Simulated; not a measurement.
# Strain and the band edges of SiO2

What does a small strain do to the gap and valleys of SiO2? The cell was relaxed beforehand at this level; its volume lies 1.9 % over that of the starting entry.

Main program and level: unnamed code; DFT PBEsol, scalar-relativistic, plane waves, PAW; PAW set soft_1.

Most raw output is cut from this account.

### 1. Starting point

It takes space group Ama2 (No. 40, orthorhombic). The conventional cell has a = 8.332 Å, b = 8.832 Å, c = 5.007 Å, α = 90.00°, β = 90.00°, γ = 90.00°. Nearest to Si lie 4 O at 1.62 Å. O has 2 Si at 1.62 Å nearest. Nearest to O lie 2 Si at 1.62 Å. O has 2 Si at 1.62 Å nearest. Farther neighbours and most contacts between anions are not listed.

### 2. Tight relaxation

The runs that follow take small differences, which need a base closer to rest than an ordinary relaxation gives.

File input.yaml:

```yaml
crystal:
  lattice:
    - [8.3321335288, 0.0, 0.0]
    - [0.0, 4.415977263, 2.5036501579]
    - [0.0, -4.415977263, 2.5036501579]
  atoms:
    - { symbol: Si, position: [0.9373437656, 0.6691778104, 0.3398751166] }
    - { symbol: Si, position: [0.4373437656, 0.3398751166, 0.6691778104] }
    - { symbol: Si, position: [0.5626562344, 0.6691778104, 0.3398751166] }
    - { symbol: Si, position: [0.0626562344, 0.3398751166, 0.6691778104] }
    - { symbol: O, position: [0.0, 0.6023417293, 0.6023417293] }
    - { symbol: O, position: [0.5417398466, 0.0313601837, 0.4638050966] }
    - { symbol: O, position: [0.25, 0.2628464544, 0.5780386624] }
    - { symbol: O, position: [0.4582601534, 0.4638050966, 0.0313601837] }
    - { symbol: O, position: [0.75, 0.5780386624, 0.2628464544] }
    - { symbol: O, position: [0.0417398466, 0.4638050966, 0.0313601837] }
    - { symbol: O, position: [0.5, 0.6023417293, 0.6023417293] }
    - { symbol: O, position: [0.9582601534, 0.0313601837, 0.4638050966] }
kpoints:
  mp_grid: { grid: [4, 6, 6] }
hamiltonian:
  xc: pbesol
  pseudopotentials: { kind: paw, paw: { folder: soft_1 }, xc_functional: pbe }
scf:
  occupations: { method: fixed }
output:
  forces: true
  stress: true
  eigenvalues: true
  write_density: true
  write_potential: true
  elf: true
  volumetric_format: npy
basis:
  ecutwfc: 600.0
relax:
  adjacent_minimum: "off"
  f_tol: 0.001
  max_steps: 60
  cell: { stress_tol: 0.01 }
```

Launch:

```
dft run input.yaml --threads 8 --pin off --max-ram 16384MiB --backend cpu --events-out ev --progress --plain --runs-dir out
```

Run time: 28 s. Hardware: 8 threads of Arm Neoverse V2, shared host; peak memory 1.1 GiB.

Little changed from the start: no atom moved by 0.005 Å and no cell edge by 0.1 %.

This step gave:

* free energy: -6986.5620 eV
* pressure: 2.18e-5 GPa
* energy per atom: -582.2135 eV
* volume per atom: 15.35 Å³/atom
* VBM k: 0, 0, 0
* CBM k: 0, 0, 0
* gap on the ground-state mesh: 5.700 eV
* direct gap on the ground-state mesh: 5.700 eV

### 3. Curvature at the band edges

The curvature is taken from levels at small steps around each extremum, in 13 directions and at two step lengths.

File input.yaml:

```yaml
crystal:
  lattice:
    - [8.3321150503, 0.0, 0.0]
    - [0.0, 4.4158591346, 2.503704729]
    - [0.0, -4.4158591346, 2.503704729]
  atoms:
    - { symbol: Si, position: [0.9373488857, 0.6691765983, 0.3398684996] }
    - { symbol: Si, position: [0.4373488857, 0.3398684996, 0.6691765983] }
    - { symbol: Si, position: [0.5626511143, 0.6691765983, 0.3398684996] }
    - { symbol: Si, position: [0.0626511143, 0.3398684996, 0.6691765983] }
    - { symbol: O, position: [0.0, 0.6023488593, 0.6023488593] }
    - { symbol: O, position: [0.5417418945, 0.0313626782, 0.4637983089] }
    - { symbol: O, position: [0.25, 0.2628445502, 0.5780505512] }
    - { symbol: O, position: [0.4582581055, 0.4637983089, 0.0313626782] }
    - { symbol: O, position: [0.75, 0.5780505512, 0.2628445502] }
    - { symbol: O, position: [0.0417418945, 0.4637983089, 0.0313626782] }
    - { symbol: O, position: [0.5, 0.6023488593, 0.6023488593] }
    - { symbol: O, position: [0.9582581055, 0.0313626782, 0.4637983089] }
kpoints:
  mp_grid: { grid: [4, 6, 6] }
hamiltonian:
  xc: pbesol
  pseudopotentials: { kind: paw, paw: { folder: soft_1 }, xc_functional: pbe }
scf:
  occupations: { method: gaussian, width: 0.01 }
  n_extra_bands: 18
output:
  eigenvalues: true
  eigenstates:
    kpoints:
      - [0.0, 0.0, 0.0]
      - [0.010608778, 0.0, 0.0]
      - [0.0, 0.005622446, -0.005622446]
      - [0.0, 0.003187816, 0.003187816]
      - [0.007501539, 0.00397567, -0.00397567]
      - [0.007501539, -0.00397567, 0.00397567]
      - [0.007501539, 0.002254126, 0.002254126]
      - [0.007501539, -0.002254126, -0.002254126]
      [... 98 more points cut here ...]
basis:
  ecutwfc: 600.0
checkpoint:
  read: start.run
  write: ck
  compress: false
  write_wavefunctions: false
  write_every: 100000
```

Wall time 31 s (8 threads); peak memory 1.4 GiB.

Numbers from this step:

```yaml
free_energy: -6986.5623 eV
gap: 5.700 eV
least_direct_gap_at_the_extrema: 5.700 eV
```

Principal masses from central differences at 0.008 and 0.03 1/Å; none where several bands meet, where no mass tensor could be fitted or where the gap at the point is too small for a parabola. Band extrema:

| band | point | k1 | k2 | k3 | valleys in the zone | degeneracy | E - E_VBM (eV) | direct gap there (eV) | m1 (m_e) | m2 (m_e) | m3 (m_e) | DOS mass of one valley (m_e) | conductivity mass (m_e) | non-parabolicity (1/eV) |
| --- | --- | --- | --- | --- | --- | --- | --- | --- | --- | --- | --- | --- | --- | --- |
| conduction | Γ | 0 | 0 | 0 | 1 | 1 | 5.7 | 5.7 | 0.548 | 0.551 | 0.556 | 0.552 | 0.552 | - |
| valence | Γ | 0 | 0 | 0 | 1 | 1 | 0 | 5.7 | 2.76 | 5.4 | 6.9 | 4.69 | 4.34 | - |

The refined gap is 5.700 eV, within a few meV of the value on the ground-state mesh.

### 4. Strained cell: uniform, +0.5 %

Uniform scaling of the cell gives the volume potentials and the stiffness against it.

The cell differs from the one that the last finished run ended in (a 8.332 → 8.374 Å, b 5.076 → 5.102 Å, c 5.076 → 5.102 Å).

File input.yaml:

```yaml
crystal:
  lattice:
    - [8.3737756255, 0.0, 0.0]
    - [0.0, 4.4379384303, 2.5162232527]
    - [0.0, -4.4379384303, 2.5162232527]
  atoms:
    - { symbol: Si, position: [0.9373488857, 0.6691765983, 0.3398684996] }
    - { symbol: Si, position: [0.4373488857, 0.3398684996, 0.6691765983] }
    - { symbol: Si, position: [0.5626511143, 0.6691765983, 0.3398684996] }
    - { symbol: Si, position: [0.0626511143, 0.3398684996, 0.6691765983] }
    - { symbol: O, position: [0.0, 0.6023488593, 0.6023488593] }
    - { symbol: O, position: [0.5417418945, 0.0313626782, 0.4637983089] }
    - { symbol: O, position: [0.25, 0.2628445502, 0.5780505512] }
    - { symbol: O, position: [0.4582581055, 0.4637983089, 0.0313626782] }
    - { symbol: O, position: [0.75, 0.5780505512, 0.2628445502] }
    - { symbol: O, position: [0.0417418945, 0.4637983089, 0.0313626782] }
    - { symbol: O, position: [0.5, 0.6023488593, 0.6023488593] }
    - { symbol: O, position: [0.9582581055, 0.0313626782, 0.4637983089] }
kpoints:
  mp_grid: { grid: [2, 4, 4] }
hamiltonian:
  xc: pbesol
  pseudopotentials: { kind: paw, paw: { folder: soft_1 }, xc_functional: pbe }
scf:
  occupations: { method: gaussian, width: 0.01 }
  n_extra_bands: 11
output:
  forces: true
  stress: true
  eigenvalues: true
  eigenstates: { kpoints: [[0.0, 0.0, 0.0], [0.0, 0.0, 0.0]] }
  write_potential: true
  volumetric_format: npy
basis:
  ecutwfc: 600.0
relax:
  adjacent_minimum: "off"
  f_tol: 0.002
  max_steps: 30
```

Elapsed: 15 s, on 8 threads; peak memory 0.88 GiB; 1.9 min of CPU time.

Step by step:

| step | energy less that of the first step (eV) | largest force component (eV/Å) |
| --- | --- | --- |
| 1 | 0.0000 | 0.1588 |
| 2 | -0.0049 | 0.1341 |
| 3 | -0.0143 | 0.2483 |
| 4 | -0.0169 | 0.0032 |
| 5 | -0.0169 | 0.0029 |
| 6 | -0.0169 | 0.0016 |

The run keeps the 4 symmetry operations that it works with, so distortions that break them were not tested.

The atoms that moved most (Å):

| atom | dx | dy | dz | length |
| --- | --- | --- | --- | --- |
| O5 | 0.000 | 0.000 | -0.030 | 0.030 |
| O11 | 0.000 | 0.000 | -0.030 | 0.030 |
| O9 | 0.000 | 0.007 | 0.028 | 0.029 |
| O7 | 0.000 | -0.007 | 0.028 | 0.029 |
| O12 | 0.023 | -0.017 | 0.001 | 0.028 |
| O6 | -0.023 | -0.017 | 0.001 | 0.028 |
| O10 | -0.023 | 0.017 | 0.001 | 0.028 |
| O8 | 0.023 | 0.017 | 0.001 | 0.028 |

The relaxed structure:

```cif
data_structure
_symmetry_space_group_name_H-M 'P 1'
_symmetry_Int_Tables_number 1
_cell_length_a 8.3738
_cell_length_b 5.1016
_cell_length_c 5.1016
_cell_angle_alpha 120.895
_cell_angle_beta 90.000
_cell_angle_gamma 90.000
_cell_volume 187.02
loop_
_atom_site_label
_atom_site_type_symbol
_atom_site_fract_x
_atom_site_fract_y
_atom_site_fract_z
_atom_site_occupancy
Si1 Si 0.93731 0.66928 0.33977 1
Si2 Si 0.43731 0.33977 0.66928 1
Si3 Si 0.56269 0.66928 0.33977 1
Si4 Si 0.06269 0.33977 0.66928 1
O5 O 0.00000 0.59630 0.59630 1
O6 O 0.53902 0.02966 0.46591 1
O7 O 0.25000 0.26764 0.58453 1
O8 O 0.46098 0.46591 0.02966 1
O9 O 0.75000 0.58453 0.26764 1
O10 O 0.03902 0.46591 0.02966 1
O11 O 0.50000 0.59630 0.59630 1
O12 O 0.96098 0.02966 0.46591 1
```

A gap read on the k-mesh alone can miss the band edges.

From the run's Fermi level; bands 1 to 32 are filled. Levels at the listed points:

| k1 | k2 | k3 | band 30 (eV) | band 31 (eV) | band 32 (eV) | band 33 (eV) | band 34 (eV) | band 35 (eV) |
| --- | --- | --- | --- | --- | --- | --- | --- | --- |
| 0 | 0 | 0 | -3.139 | -2.923 | -2.832 | 2.832 | 5.027 | 5.797 |
| 0 | 0 | 0 | -3.139 | -2.923 | -2.832 | 2.832 | 5.027 | 5.797 |

The pressure is -0.37 GPa.

### 5. Strained cell: uniform, -0.5 %

The opposite sign, so that central differences cancel the even orders.

The cell differs from the one that the last finished run ended in (a 8.374 → 8.290 Å, b 5.102 → 5.051 Å, c 5.102 → 5.051 Å).

Changes to input.yaml since step 4:

```diff
@@ -2,5 +2,5 @@
   lattice:
-    - [8.3737756255, 0.0, 0.0]
-    - [0.0, 4.4379384303, 2.5162232527]
-    - [0.0, -4.4379384303, 2.5162232527]
+    - [8.290454475, 0.0, 0.0]
+    - [0.0, 4.3937798389, 2.4911862054]
+    - [0.0, -4.3937798389, 2.4911862054]
   atoms:
```

The job ended after 13 s (8 threads; peak memory 0.89 GiB).

Step by step:

| step | energy less that of the first step (eV) | largest force component (eV/Å) |
| --- | --- | --- |
| 1 | 0.0000 | 0.1680 |
| 2 | -0.0050 | 0.1446 |
| 3 | -0.0132 | 0.3058 |
| 4 | -0.0175 | 0.0013 |
| 5 | -0.0175 | 0.0015 |

Forces are held to the 4 operations that the run works with; a distortion that breaks them can't arise in this run.

The atoms that moved most (Å):

| atom | dx | dy | dz | length |
| --- | --- | --- | --- | --- |
| O5 | 0.000 | 0.000 | 0.030 | 0.030 |
| O11 | 0.000 | 0.000 | 0.030 | 0.030 |
| O9 | 0.000 | -0.008 | -0.026 | 0.027 |
| O7 | 0.000 | 0.008 | -0.026 | 0.027 |
| O6 | 0.020 | 0.017 | -0.002 | 0.027 |
| O12 | -0.020 | 0.017 | -0.002 | 0.027 |
| O8 | -0.020 | -0.017 | -0.002 | 0.027 |
| O10 | 0.020 | -0.017 | -0.002 | 0.027 |

The relaxed structure:

```xyz
12
Lattice="8.2905 0.0000 0.0000 0.0000 4.3938 2.4912 0.0000 -4.3938 2.4912" Properties=species:S:1:pos:R:3 pbc="T T T"
Si    7.7715    1.4459    2.5138
Si    3.6263   -1.4459    2.5138
Si    4.6642    1.4459    2.5138
Si    0.5190   -1.4459    2.5138
O     0.0000    0.0000    3.0307
O     4.5117   -1.8831    1.2316
O     2.0726   -1.3769    2.0690
O     3.7787    1.8831    1.2316
O     6.2178    1.3769    2.0690
O     0.3665    1.8831    1.2316
O     4.1452    0.0000    3.0307
O     7.9239   -1.8831    1.2316
```

From the run's Fermi level; bands 1 to 32 are filled. Levels at the listed points:

| k1 | k2 | k3 | band 30 (eV) | band 31 (eV) | band 32 (eV) | band 33 (eV) | band 34 (eV) | band 35 (eV) |
| --- | --- | --- | --- | --- | --- | --- | --- | --- |
| 0 | 0 | 0 | -3.232 | -2.987 | -2.867 | 2.867 | 5.095 | 5.887 |
| 0 | 0 | 0 | -3.232 | -2.987 | -2.867 | 2.867 | 5.095 | 5.887 |

The pressure is 0.38 GPa.

### 6. Strained cell: along x, +0.5 %

A stretch along x gives the potentials and stresses for that axis.

The cell differs from the one that the last finished run ended in (a 8.290 → 8.374 Å, b 5.051 → 5.076 Å, c 5.051 → 5.076 Å).

Changes to input.yaml since step 5:

```diff
@@ -2,5 +2,5 @@
   lattice:
-    - [8.290454475, 0.0, 0.0]
-    - [0.0, 4.3937798389, 2.4911862054]
-    - [0.0, -4.3937798389, 2.4911862054]
+    - [8.3737756255, 0.0, 0.0]
+    - [0.0, 4.4158591346, 2.503704729]
+    - [0.0, -4.4158591346, 2.503704729]
   atoms:
```

Run time: 13 s. Hardware: 8 threads; peak memory 0.88 GiB.

Step by step:

| step | energy less that of the first step (eV) | largest force component (eV/Å) |
| --- | --- | --- |
| 1 | 0.0000 | 0.1693 |
| 2 | -0.0014 | 0.1019 |
| 3 | -0.0031 | 0.0359 |
| 4 | -0.0039 | 0.0081 |
| 5 | -0.0039 | 0.0016 |

The run keeps the 4 symmetry operations that it works with, so distortions that break them were not tested.

The atoms that moved most (Å):

| atom | dx | dy | dz | length |
| --- | --- | --- | --- | --- |
| O9 | 0.000 | -0.001 | 0.021 | 0.021 |
| O7 | 0.000 | 0.001 | 0.021 | 0.021 |
| O8 | 0.018 | -0.007 | -0.010 | 0.021 |
| O6 | -0.018 | 0.007 | -0.010 | 0.021 |
| O10 | -0.018 | -0.007 | -0.010 | 0.021 |
| O12 | 0.018 | 0.007 | -0.010 | 0.021 |

The relaxed structure:

```xyz
12
Lattice="8.3738 0.0000 0.0000 0.0000 4.4159 2.5037 0.0000 -4.4159 2.5037" Properties=species:S:1:pos:R:3 pbc="T T T"
Si    7.8473    1.4535    2.5263
Si    3.6604   -1.4535    2.5263
Si    4.7134    1.4535    2.5263
Si    0.5265   -1.4535    2.5263
O     0.0000    0.0000    3.0146
O     4.5189   -1.9030    1.2300
O     2.0934   -1.3914    2.1265
O     3.8549    1.9030    1.2300
O     6.2803    1.3914    2.1265
O     0.3320    1.9030    1.2300
O     4.1869    0.0000    3.0146
O     8.0418   -1.9030    1.2300
```

From the run's Fermi level; bands 1 to 32 are filled. Levels at the listed points:

| k1 | k2 | k3 | band 30 (eV) | band 31 (eV) | band 32 (eV) | band 33 (eV) | band 34 (eV) | band 35 (eV) |
| --- | --- | --- | --- | --- | --- | --- | --- | --- |
| 0 | 0 | 0 | -3.199 | -2.944 | -2.841 | 2.841 | 5.057 | 5.811 |
| 0 | 0 | 0 | -3.199 | -2.944 | -2.841 | 2.841 | 5.057 | 5.811 |

The relaxation ends 0.3 meV an atom lower, with a largest force component of 0.0016 eV/Å.

### 7. Strained cell: along x, -0.5 %

The same strain reversed: the difference of the two runs gives the linear term.

The cell differs from the one that the last finished run ended in (a 8.374 → 8.290 Å).

Changes to input.yaml since step 6:

```diff
@@ -2,3 +2,3 @@
   lattice:
-    - [8.3737756255, 0.0, 0.0]
+    - [8.290454475, 0.0, 0.0]
     - [0.0, 4.4158591346, 2.503704729]
```

Elapsed: 14 s, on 8 threads; peak memory 0.88 GiB; 1.8 min of CPU time.

The steps of the relaxation:

| step | energy less that of the first step (eV) | largest force component (eV/Å) |
| --- | --- | --- |
| 1 | 0.0000 | 0.1790 |
| 2 | -0.0015 | 0.1066 |
| 3 | -0.0032 | 0.0332 |
| 4 | -0.0040 | 0.0087 |
| 5 | -0.0040 | 0.0017 |
| 6 | -0.0040 | 0.0017 |

Forces are held to the 4 operations that the run works with; a distortion that breaks them can't arise in this run.

The atoms that moved most (Å):

| atom | dx | dy | dz | length |
| --- | --- | --- | --- | --- |
| O7 | 0.000 | -0.001 | -0.020 | 0.020 |
| O9 | 0.000 | 0.001 | -0.020 | 0.020 |
| O12 | -0.016 | -0.006 | 0.009 | 0.020 |
| O6 | 0.016 | -0.006 | 0.009 | 0.020 |
| O10 | 0.016 | 0.006 | 0.009 | 0.020 |
| O8 | -0.016 | 0.006 | 0.009 | 0.020 |

Final coordinates:

```
Si O
1.0
     8.29045    0.00000    0.00000
     0.00000    4.41586    2.50370
     0.00000   -4.41586    2.50370
Si O
4 8
Cartesian
  7.7730 1.4549 2.5264
  3.6278 -1.4549 2.5264
  4.6627 1.4549 2.5264
  0.5175 -1.4549 2.5264
  0.0000 0.0000 3.0178
  4.5077 -1.9159 1.2487
  2.0726 -1.3928 2.0856
  3.7828 1.9159 1.2487
  6.2178 1.3928 2.0856
  0.3624 1.9159 1.2487
  4.1452 0.0000 3.0178
  7.9280 -1.9159 1.2487
```

From the run's Fermi level; bands 1 to 32 are filled. Levels at the listed points:

| k1 | k2 | k3 | band 30 (eV) | band 31 (eV) | band 32 (eV) | band 33 (eV) | band 34 (eV) | band 35 (eV) |
| --- | --- | --- | --- | --- | --- | --- | --- | --- |
| 0 | 0 | 0 | -3.172 | -2.962 | -2.858 | 2.858 | 5.067 | 5.873 |
| 0 | 0 | 0 | -3.172 | -2.962 | -2.858 | 2.858 | 5.067 | 5.873 |

The relaxation ends 0.3 meV an atom lower, with a largest force component of 0.0017 eV/Å.

### 8. Strained cell: along y, +0.5 %

A stretch along y gives the potentials and stresses for that axis.

The cell differs from the one that the last finished run ended in (a 8.290 → 8.332 Å, b 5.076 → 5.095 Å, c 5.076 → 5.095 Å, α 120.9 → 121.1°).

Changes to input.yaml since step 7:

```diff
@@ -2,5 +2,5 @@
   lattice:
-    - [8.290454475, 0.0, 0.0]
-    - [0.0, 4.4158591346, 2.503704729]
-    - [0.0, -4.4158591346, 2.503704729]
+    - [8.3321150503, 0.0, 0.0]
+    - [0.0, 4.4379384303, 2.503704729]
+    - [0.0, -4.4379384303, 2.503704729]
   atoms:
```

Run time: 13 s. Hardware: 8 threads; peak memory 0.89 GiB; 95 s of CPU time.

From the run's Fermi level; bands 1 to 32 are filled. Levels at the listed points:

| k1 | k2 | k3 | band 30 (eV) | band 31 (eV) | band 32 (eV) | band 33 (eV) | band 34 (eV) | band 35 (eV) |
| --- | --- | --- | --- | --- | --- | --- | --- | --- |
| 0 | 0 | 0 | -3.141 | -2.938 | -2.845 | 2.845 | 5.054 | 5.834 |
| 0 | 0 | 0 | -3.141 | -2.938 | -2.845 | 2.845 | 5.054 | 5.834 |

The relaxation ends 0.3 meV an atom lower, with a largest force component of 5.5e-4 eV/Å.

### 9. Strained cell: along y, -0.5 %

The cell differs from the one that the last finished run ended in (b 5.095 → 5.057 Å, c 5.095 → 5.057 Å, α 121.1 → 120.6°).

Changes to input.yaml since step 8:

```diff
@@ -3,4 +3,4 @@
     - [8.3321150503, 0.0, 0.0]
-    - [0.0, 4.4379384303, 2.503704729]
-    - [0.0, -4.4379384303, 2.503704729]
+    - [0.0, 4.3937798389, 2.503704729]
+    - [0.0, -4.3937798389, 2.503704729]
   atoms:
```

The job ended after 12 s (8 threads; peak memory 0.89 GiB; 94 s of CPU time).

From the run's Fermi level; bands 1 to 32 are filled. Levels at the listed points:

| k1 | k2 | k3 | band 30 (eV) | band 31 (eV) | band 32 (eV) | band 33 (eV) | band 34 (eV) | band 35 (eV) |
| --- | --- | --- | --- | --- | --- | --- | --- | --- |
| 0 | 0 | 0 | -3.229 | -2.969 | -2.855 | 2.855 | 5.069 | 5.85 |
| 0 | 0 | 0 | -3.229 | -2.969 | -2.855 | 2.855 | 5.069 | 5.85 |

The relaxation ends 0.3 meV an atom lower, with a largest force component of 0.0010 eV/Å.

[end of part 1 of 2]

[Launcher and loader lines and one remark on files are left out of these logs.]

[Logs are printed without paths, hosts, clocks, repeated set-up lines and the standing remarks that a program may print on its own settings, such as how far it seeks lower states.]

[Hosts, paths, dates, database ids (printed as entryN), source tags and the programs' standing remarks are cut or masked in the printed files.]
